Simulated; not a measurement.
# GaN (F-43m): Sc_Ga, q = 0, part 2 of 2

One charge state (0) of a substitutional impurity in GaN (F-43m), run in a cell of 54 host atoms with 1 Ga taken out and 1 Sc put in.

Plane-wave PAW DFT, r2SCAN; relaxation and single points of a defect supercell.

So far: Set-up; Relaxation, r2SCAN.

### 3. Single point

Level of this step: plane-wave PAW DFT, r2SCAN; single point of a neutral defect supercell on the structure relaxed with r2SCAN; PAW set soft_1.

This run also reports how far each state near the gap is spread.

Contents of q0.point/input.yaml:

```yaml
crystal:
  checkpoint: "../q0.relax.run"
  host: checkpoint
basis:
  ecutwfc: 500
  xc_grid: 2
hamiltonian:
  xc: r2scan
  pseudopotentials: { kind: paw, paw: { folder: soft_1 } }
kpoints:
  mp_grid: { grid: [2, 2, 2], shift: [0.5, 0.5, 0.5] }
scf:
  occupations: { method: fixed }
  max_iter: 100
output:
  forces: true
  eigenvalues: true
  charged_corrections:
    epsilon: 6.0
    static_epsilon: 10.56
    defect_position: [0.333333, 0.666667, 0.666667]
  eigenstates: { localisation: true }
  populations: true
  band_densities: [{ bands: [v1, v1] }, { bands: [c1, c1] }]
  write_density: true
  write_potential: true
  volumetric_format: npy
checkpoint:
  read: "../q0.relax.run"
  write: "../q0.point.run"
  compress: false
  write_wavefunctions: false
  write_every: 100000
```

Launch:

```console
$ dft run input.yaml --threads 4 --pin off --max-ram 7536MiB --backend cpu --events-out ev --progress --plain --runs-dir out
```

Numbers of over 12 decimals in the logs are rounded to 6 here.

Output:

```text
[...]
crystal.checkpoint: the structure is that of <dir>, a `relax` run, at its step 4: its result, under r2scan at a charge of 0 e; 54 atoms read, 0 with a starting moment; crystal.structure_sha256 for this input is
[...]
Crystal: 54 atoms, lattice volume = 614.353 Å³
Basis set: ecut = 500 eV, 15593 PW (Γ), exchange–correlation on 144×144×144 points (8 copies of the dense FFT grid, shifted against one another)
Bands: 296, of which v1, the nominal top of the filled ones, is band 242 counted from 1 (241 counted from 0)
Symmetry: 1 space group operations
[...]
k-points: 4 of 8 (time reversal used)
[...]
SCF iter   1: F=—  HF=-111114.261549 eV  |F-HF|=—  |Δ(HF+E_count)|=         —  Δρ=9.44e-7  dr2=5.73e-9  dr2_τ=4.54e-10  ethr=3.74e-12  ⟨swp⟩=3.0  Hψ=2922  notcnv=0
[...]
SCF iter   2: F=-111114.261549 eV  HF=-111114.261549 eV  |F-HF|=1.37e-9  |Δ(HF+E_count)|=   2.53e-9  Δρ=6.22e-7  dr2=2.72e-9  dr2_τ=4.32e-11  ethr=1.18e-12  ⟨swp⟩=5.0  Hψ=5056  notcnv=0
SCF 1 converged in 2 iterations: F = -111114.261549 eV  dr2 = 2.72e-9
[...]
SCF converged after 2 iterations
Free energy (F): -111114.261549 eV
[...]
Internal energy: -111114.261549 eV  (E = F + TS)
E sigma→0 (E₀):  -111114.261549 eV
Fermi energy:    9.403154 eV
[...]
--- Forces (eV/Å), atoms counted from 1 ---
  atom   1  Ga     0.00605136    -0.00037364    -0.00199263
  atom   2  N     -0.00405435     0.00077861     0.00348766
  [... 2 atoms left out ...]
  atom   5  Ga     0.00095504    -0.00154077    -0.00713764
  [... 7 atoms left out ...]
  atom  13  Ga     0.00415714    -0.00216697    -0.00194148
  [... 3 atoms left out ...]
  atom  17  Ga     0.00576166    -0.00030333    -0.00228497
  atom  18  N     -0.00004932    -0.00462471    -0.00675735
  [... 6 atoms left out ...]
  atom  25  Ga    -0.00219837     0.00750623    -0.00742131
  [... 3 atoms left out ...]
  atom  29  Ga    -0.00001635     0.00183561    -0.00968069
  atom  30  N      0.00060647     0.00266026     0.00138411
  [... 3 atoms left out ...]
  atom  34  N      0.00136090     0.00046989     0.00170392
  atom  35  Sc     0.00157891     0.00342039     0.00433425
  atom  36  N     -0.00329238    -0.00027046     0.00256912
  [... 18 atoms left out ...]
  max |Σ_I F_I| component: 2.89e-3 eV/Å
--- Band table (eV) ---
[...]
[... further k-points left out ...]
--- Löwdin populations: 54 sites ---
  site symbol       q [e]
     0     Ga     12.1656
     1      N      5.8057
  [... 2 atoms left out ...]
     4     Ga     12.1811
  [... 7 atoms left out ...]
    12     Ga     12.1811
  [... 3 atoms left out ...]
    16     Ga     12.1808
    17      N      5.8122
  [... 6 atoms left out ...]
    24     Ga     12.1810
  [... 3 atoms left out ...]
    28     Ga     12.1806
    29      N      5.8123
  [... 3 atoms left out ...]
    33      N      5.8124
    34     Sc      9.9028
    35      N      5.8127
  [... 18 atoms left out ...]
  spilling = 0.001689 (of n_electrons = 484.000000)
--- Band densities, each state counted as filled ---
  window                                       electrons  max residual (eV)  cut levels
  bands: [v1, v1]                               2.000000             1.1e-9           1
  bands: [c1, c1]                               2.000000             9.2e-6           0
```

Run time: 46 s. Hardware: 4 threads of Arm Neoverse V2, shared host; peak memory 4.3 GiB.

From eigenstates.tsv, first k-point; energies on the run's zero. The participation number counts the atoms that a state is spread over, of 54; bands count from 0.

| spin | band | energy (eV) | occupation | participation | largest share on | share |
| --- | --- | --- | --- | --- | --- | --- |
| both | 236 | 8.774 | 2.00 | 25.6 | N18 | 0.09 |
| both | 237 | 8.801 | 2.00 | 18.8 | N36 | 0.17 |
| both | 238 | 8.995 | 2.00 | 33.7 | N34 | 0.06 |
| both | 239 | 8.996 | 2.00 | 33.7 | N18 | 0.05 |
| both | 240 | 9.403 | 2.00 | 33.9 | N40 | 0.04 |
| both | 241 | 9.403 | 2.00 | 33.9 | N2 | 0.04 |
| both | 242 | 12.408 | 0.00 | 52.8 | N10 | 0.02 |
| both | 243 | 13.912 | 0.00 | 27.2 | Sc35 | 0.14 |
| both | 244 | 13.995 | 0.00 | 19.2 | Sc35 | 0.20 |
| both | 245 | 13.995 | 0.00 | 19.1 | Sc35 | 0.20 |
| both | 246 | 14.221 | 0.00 | 51.3 | N10 | 0.03 |

Under r2SCAN at the first k-point of a 2×2×2 shifted mesh, the highest filled state is spread over 34 of 54 atoms, and the lowest empty one, 3.00 eV above it, is spread over 53 of 54 atoms.

Valence electrons by atom (Löwdin), nearest atoms first, with the excess over far atoms of the same element, which can also hold differences between inequivalent host sites (the log counts sites from 0):

```
atom  distance from the centre (Å)  electrons  excess
Sc35                          0.00      9.903       -
 N18                          2.04      5.812   0.005
 N30                          2.05      5.812   0.005
 N36                          2.05      5.813   0.006
 N34                          2.05      5.812   0.005
Ga17                          3.20     12.181   0.017
Ga13                          3.20     12.181   0.018
 Ga5                          3.20     12.181   0.018
```

Smooth density of the highest filled band in the ac plane at fractional y = 0.667, through the centre, with atoms of Ga and Sc within 0.45 Å of it.

Ten steps, logarithmic in the rise over the least value, from '0' (0.00 × 1e-2 Å⁻³) to '9' (2.06 × 1e-2 Å⁻³), each cell a mean:
```
874123324773123325874123325
333100100122100012343200001
555420012344310013566521013
677642123456531003688753113
478875334456764101479975212
246886556545675322147986422
403577668743565336403676546
950245667876444338950355448
863013335787532104862023215
343200113665421002343200001
566530013566421013566531013
688863102567642003688863113
479986310367875201479985301
147997531036886422147997422
404787546303687546404787546
951356448951456448951355448
873023315874133315873123215
343100001243101002343200001
565421013455421013566531013
578753102577753103688863113
479986311468985311479986311
147997521047997532147997532
404787546304787547404788656
951356548951356548951356548
```
Columns run along a (9.5 Å), rows up along c (9.5 Å). Atoms in or near the plane, at fractional coordinates: Ga at (0.00, 0.00), Ga at (0.00, 0.33), Ga at (0.00, 0.67), Ga at (0.33, 0.00), Ga at (0.33, 0.33), Sc at (0.33, 0.67), Ga at (0.67, 0.00), Ga at (0.67, 0.33), Ga at (0.67, 0.67).

Smooth density of the lowest empty band in the ac plane at fractional y = 0.667, through the centre, with atoms of Ga and Sc within 0.45 Å of it.

Values in units of 1e-2 Å⁻³, 13 rows by 16 columns, each cell a mean:
```
 0.0  0.4  0.3  0.3  0.4  0.0  0.2  0.3  0.2  0.4  0.2  0.1  0.4  0.3  0.2  0.3
 0.1  0.1  0.3  0.4  0.4  0.2  0.1  0.1  0.2  0.3  0.2  0.1  0.2  0.2  0.3  0.2
 0.1  0.3  0.2  0.2  0.4  0.3  0.2  0.2  0.1  0.3  0.2  0.2  0.7  0.2  0.2  0.3
 0.1  0.1  0.1  0.3  1.0  1.0  0.2  0.2  0.1  0.2  0.1  0.2  0.3  0.2  0.2  0.1
-0.4  0.3  0.2  0.2  0.6  1.6  1.0  0.4  0.3  0.3 -0.2 -0.1  0.4  0.3  0.3  0.1
 0.2  0.2  0.2  0.3  0.2  0.4  0.5  0.3  0.4  0.4  0.2  0.2  0.3  0.4  0.5  0.4
 0.1  0.4  0.3  0.2  0.3  0.1  0.1  0.2  0.2  0.4  0.2  0.2  0.4  0.1  0.4  0.4
 0.2  0.3  0.5  0.1  0.3  0.2  0.1  0.3  0.1  0.3  0.3  0.2  0.5  0.3  0.2  0.4
-0.6  0.3  0.2  0.2  0.2 -0.7  0.2  0.1  0.1  0.2 -0.4 -0.1  0.3  0.2  0.2 -0.1
 0.2  0.4  0.4  0.4  0.5  0.2  0.2  0.3  0.3  0.3  0.3  0.2  0.5  0.5  0.5  0.4
 0.1  0.2  0.2  0.4  0.5  0.2  0.2  0.2  0.2  0.3  0.2  0.1  0.2  0.3  0.5  0.4
 0.2  0.5  0.5  0.1  0.5  0.3  0.3  0.7  0.2  0.4  0.4  0.1  0.6  0.3  0.3  0.6
-0.2  0.2  0.2  0.1  0.2 -0.5  0.2  0.1  0.1  0.3 -0.4  0.1  0.2  0.1  0.2 -0.1
```
Columns run along a (9.5 Å), rows up along c (9.5 Å). Atoms in or near the plane, at fractional coordinates: Ga at (0.00, 0.00), Ga at (0.00, 0.33), Ga at (0.00, 0.67), Ga at (0.33, 0.00), Ga at (0.33, 0.33), Sc at (0.33, 0.67), Ga at (0.67, 0.00), Ga at (0.67, 0.33), Ga at (0.67, 0.67).

Valence density in the ac plane at fractional y = 0.667, through the centre, with atoms of Ga and Sc within 0.45 Å of it. It is the smooth field of the valence electrons, not physical close to the nuclei.

Values in e/Å³, 13 rows by 16 columns, each cell a mean:
```
11  1  0  0  1 10  4  0  0  0  6  8  1  0  0  2
 1  1  0  0  0  0  1  0  0  0  0  1  0  0  0  0
 0  1  1  0  0  0  1  1  0  0  0  1  1  1  0  0
 5  1  1  1  3  4  1  1  1  1 10  2  1  1  1  8
20  1  0  0  2  7  4  0  0  1 15 13  1  0  0  8
 1  1  0  0  0  1  1  0  0  0  0  1  0  0  0  0
 0  1  1  0  0  0  1  1  0  0  0  1  1  0  0  0
 1  1  1  1  1  2  1  1  1  1  3  1  1  1  1  3
22  1  0  0  4 27  4  0  0  1 22 12  1  0  0 12
 4  1  0  0  0  3  2  0  0  0  2  4  1  0  0  1
 0  1  0  0  0  0  1  1  0  0  0  1  1  0  0  0
 1  1  1  0  1  1  1  1  1  0  1  1  1  1  0  1
15  1  1  0  4 22  2  1  0  1 19  7  1  1  1 13
```
Columns run along a (9.5 Å), rows up along c (9.5 Å). Atoms in or near the plane, at fractional coordinates: Ga at (0.00, 0.00), Ga at (0.00, 0.33), Ga at (0.00, 0.67), Ga at (0.33, 0.00), Ga at (0.33, 0.33), Sc at (0.33, 0.67), Ga at (0.67, 0.00), Ga at (0.67, 0.33), Ga at (0.67, 0.67).

### 4. What came out

```json
{
  "charge": "0",
  "total moment": "none, the run has no spin polarisation",
  "energy gained in the first finished relaxation of this state as set up": "1.79 eV, from the randomly displaced start",
  "largest displacement from the ideal sites": "0.10 Å",
  "neighbours of Sc35": "N 2.05, N 2.05, N 2.05, N 2.05, Ga 3.20, Ga 3.20, Ga 3.20, Ga 3.20, Ga 3.20, Ga 3.20, Ga 3.20, Ga 3.20, Ga 3.20, Ga 3.20 Å",
  "move of Sc35 off its site": "0.00 Å",
  "highest filled state at the first k-point": "spread over 34 of 54 atoms",
  "lowest empty state at the first k-point": "3.00 eV above it, spread over 53 of 54 atoms"
}
```

What this shows: At charge 0 the cell relaxes by 1.79 eV from its start (a figure that depends in part on that start) in its first finished relaxation; after the last one (r2SCAN) atoms stand up to 0.10 Å from the ideal sites; at the first k-point the highest filled state is spread over 34 of 54 atoms and the lowest empty one lies 3.00 eV above it. place-levels (r2SCAN) holds charge 0 at 0 μB, and puts (0/−1) at 2.20 eV (with band filling) above the valence top, with a gap of 2.17 eV. The energy fell by 1.795 eV from the randomly displaced start; against the sites as typed, N34 ends farthest off, by 0.10 Å, once the mean shift is taken out. Limits: r2SCAN makes the gap too small and tends to spread out bound carriers.

[Logs are printed without paths, hosts, clocks, repeated set-up lines and the standing remarks that a program may print on its own settings, such as how far it seeks lower states.]

[Hosts, paths, dates, database ids (printed as entryN), source tags and the programs' standing remarks are cut or masked in the printed files.]

[A defect's name tells the site on which it was built; relaxed atoms can leave that site.]

[For some hosts the program warned that the k-mesh of the response run may be too coarse for force constants and the static dielectric constant; such warnings are not shown here.]
